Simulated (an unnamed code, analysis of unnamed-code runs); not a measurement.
# Migration in K2TiF6 (P-3m1): H transfer from F to F, charge +1, part 2 of 4

Aim: the barrier of one jump in K2TiF6 (P-3m1) at charge +1: H transfer from F to F. The model is a cell of 108 host atoms with 1 H put in; H is the atom that moves.

unnamed code; plane-wave PAW DFT, PBEsol; nudged elastic band between two relaxed defect structures at fixed charge in a uniform background.

So far. Step 2 (Relaxation of the start point, charge +1): Among the atoms that came to bonding distance: F98–H109 1.14 Å (from 3.16).

### 3. Relaxation of the end point, charge +1

Level of this step: plane-wave PAW DFT, PBEsol; relaxation of all atoms of a defect supercell at fixed charge in a uniform background (unnamed code).

The end point is relaxed in the same cell and settings, so that the two energies compare. Atoms more than 3.2 Å from the middle of the hop start where the first relaxation left them, the nearer ones on or close to their ideal places, with small random displacements.

Input file qp1_c108k1s.end/input.yaml:

```yaml
crystal:
  lattice:
    - [11.42280758, 0.0, 0.0]
    - [-5.71140379, 9.89244155, 0.0]
    - [0.0, 0.0, 13.90621343]
  atoms:
    - { symbol: K, position: [0.16404242, 0.33711185, 0.22591381] }
    - { symbol: K, position: [0.33511705, 0.16518061, 0.09336968] }
[... 3 atom lines left out ...]
    - { symbol: F, position: [0.42146443, 0.34292887, 0.25818472] }
[... 10 atom lines left out ...]
    - { symbol: F, position: [0.34292887, 0.42146443, 0.40848194] }
[... 14 atom lines left out ...]
    - { symbol: F, position: [0.42146443, 0.57853557, 0.25818472] }
[... 5 atom lines left out ...]
    - { symbol: K, position: [0.33333333, 0.66666667, 0.4333957] }
[... 33 atom lines left out ...]
    - { symbol: F, position: [0.57853557, 0.42146443, 0.40848194] }
[... 9 atom lines left out ...]
    - { symbol: K, position: [0.66666667, 0.83333333, 0.23327096] }
[... 2 atom lines left out ...]
    - { symbol: F, position: [0.65707113, 0.57853557, 0.25818472] }
[... 6 atom lines left out ...]
    - { symbol: K, position: [0.83333333, 0.66666667, 0.4333957] }
    - { symbol: Ti, position: [0.5, 0.5, 0.33333333] }
[... 3 atom lines left out ...]
    - { symbol: F, position: [0.57853557, 0.65707113, 0.40848194] }
    - { symbol: F, position: [0.81230807, 0.88669691, 0.40702444] }
[... 10 atom lines left out ...]
    - { symbol: H, position: [0.519687, 0.628659, 0.352197] }
total_charge: 1
basis:
  ecutwfc: 420
  xc_grid: 2
hamiltonian:
  xc: pbesol
kpoints:
  mp_grid: { grid: [1, 1, 1], shift: [0.25, 0.25, 0.25] }
scf:
  occupations: { method: fixed }
  max_iter: 100
output:
  forces: true
relax:
  f_tol: 0.02
  max_steps: 70
  random_displacement: { amplitude: 0.01, seed: 6357 }
```

Command:

```
$ dft run input.yaml --threads 32 --pin off --max-ram 84787MiB --backend cuda --events-out ev --progress --plain --runs-dir out --max-vram 78GiB
```

Numbers of over 12 decimals in the logs are rounded to 6 here.

The log of the run:

```text
[...]
Crystal: 109 atoms, lattice volume = 1571.395 Å³
Basis set: ecut = 420 eV, 30665 PW (Γ), exchange–correlation on 160×160×192 points (8 copies of the dense FFT grid, shifted against one another)
Bands: 541, of which v1, the nominal top of the filled ones, is band 432 counted from 1 (431 counted from 0)
Symmetry: 1 space group operations
k-points: 1
[...]
SCF iter   1: F=—  HF=-123871.982482 eV  |F-HF|=—  |Δ(HF+E_count)|=         —  Δρ=1.19e-2  dr2=2.07e0  ethr=1.77e-3  ⟨swp⟩=5.0  Hψ=1538  notcnv=0  defer=100
[...]
SCF iter   2: F=—  HF=-123871.545599 eV  |F-HF|=—  |Δ(HF+E_count)|=   4.37e-1  Δρ=5.08e-3  dr2=4.36e-1  ethr=2.40e-4  ⟨swp⟩=3.0  Hψ=1013  notcnv=0  defer=107
[...]
SCF iter   9: F=-123871.408304 eV  HF=-123871.408303 eV  |F-HF|=2.58e-7  |Δ(HF+E_count)|=   7.00e-6  Δρ=1.27e-5  dr2=2.77e-6  ethr=1.16e-9  ⟨swp⟩=4.0  Hψ=1490  notcnv=0
[...]
- { symbol: K, position: [0.836478, 0.162910, 0.436411] }
    - { symbol: Ti, position: [0.494695, -0.009281, 0.327663] }
[...]
- { symbol: K, position: [0.665645, 0.331098, 0.898691] }
    - { symbol: K, position: [0.831634, 0.164576, 0.767396] }
    - { symbol: Ti, position: [0.497841, -0.003472, 0.666179] }
[...]
- { symbol: K, position: [0.679318, 0.837662, 0.215514] }
    - { symbol: K, position: [0.835231, 0.665662, 0.092706] }
    - { symbol: Ti, position: [0.499125, 0.497431, 0.000151] }
[...]
- { symbol: K, position: [0.670719, 0.833445, 0.589549] }
    - { symbol: K, position: [0.836542, 0.670236, 0.436510] }
    - { symbol: Ti, position: [0.494974, 0.501140, 0.327957] }
[...]
- { symbol: K, position: [0.664826, 0.830816, 0.900302] }
    - { symbol: K, position: [0.831667, 0.663671, 0.767442] }
    - { symbol: Ti, position: [0.497704, 0.497634, 0.666436] }
[...]
- { symbol: F, position: [0.921479, 0.840970, 0.922128] }
    - { symbol: F, position: [0.575652, 0.653809, 0.743240] }
    - { symbol: F, position: [0.843342, 0.920329, 0.742797] }
    - { symbol: F, position: [0.574787, 0.917429, 0.743153] }
    - { symbol: H, position: [0.574785, 0.784907, 0.401056] }
[key lines of the parts left out:]
SCF converged after 8 iterations
```

The job ended after 17 s (1 × NVIDIA GB200 with 32 threads of Arm Neoverse V2, shared host; peak memory 1.4 GiB).

Relaxation path:

```
step  energy less that of the first step (eV)  largest force component (eV/Å)
   1                                   0.0000                         13.4556
   3                                  -3.9767                          1.2708
   5                                  -4.2814                          0.4824
   7                                  -4.3407                          0.1002
   9                                  -4.3576                          0.1277
  11                                  -4.4183                          0.5264
  13                                  -4.6586                          0.5519
  15                                  -4.8102                          0.3373
  17                                  -4.9117                          0.0984
  19                                  -4.9194                          0.0320
  20                                  -4.9200                          0.0153
```

The atoms that moved most (Å, from the sites as typed, ahead of the random displacement):

```
atom      dx      dy      dz  length
H109  -0.263   1.546   0.680   1.709
 F99   0.186  -0.396  -0.019   0.438
 F98   0.188   0.349  -0.004   0.396
 F97  -0.195   0.277  -0.025   0.340
 F70   0.204  -0.255   0.063   0.333
 F16   0.208   0.210  -0.073   0.304
 K38  -0.229  -0.151   0.100   0.292
 F58   0.160  -0.214   0.082   0.279
```

Neighbours of H109 at the end:

```
atom  distance (Å)
 F99         1.145
 F97         1.147
 F98         2.688
 K38         2.718
 K82         2.780
 K91         2.788
 F32         2.908
 F33         2.957
```

Among the atoms that came to bonding distance: F99–H109 1.15 Å (from 3.19).

Read from the output:

* free energy: -123876.3283 eV
* r.m.s. move of the farther half of the atoms: 0.04066 Å
* largest move from the ideal geometry of this structure, a common shift of the far atoms taken out: 1.732 Å

The relaxation gained 4.920 eV and ended with a largest force component of 0.015 eV/Å. The end lies 0.002 eV above the start.

[end of part 2 of 4]

[Logs are printed without paths, hosts, clocks, repeated set-up lines and the standing remarks that a program may print on its own settings, such as how far it seeks lower states.]

[Hosts, paths, dates, database ids (printed as entryN), source tags and the programs' standing remarks are cut or masked in the printed files.]
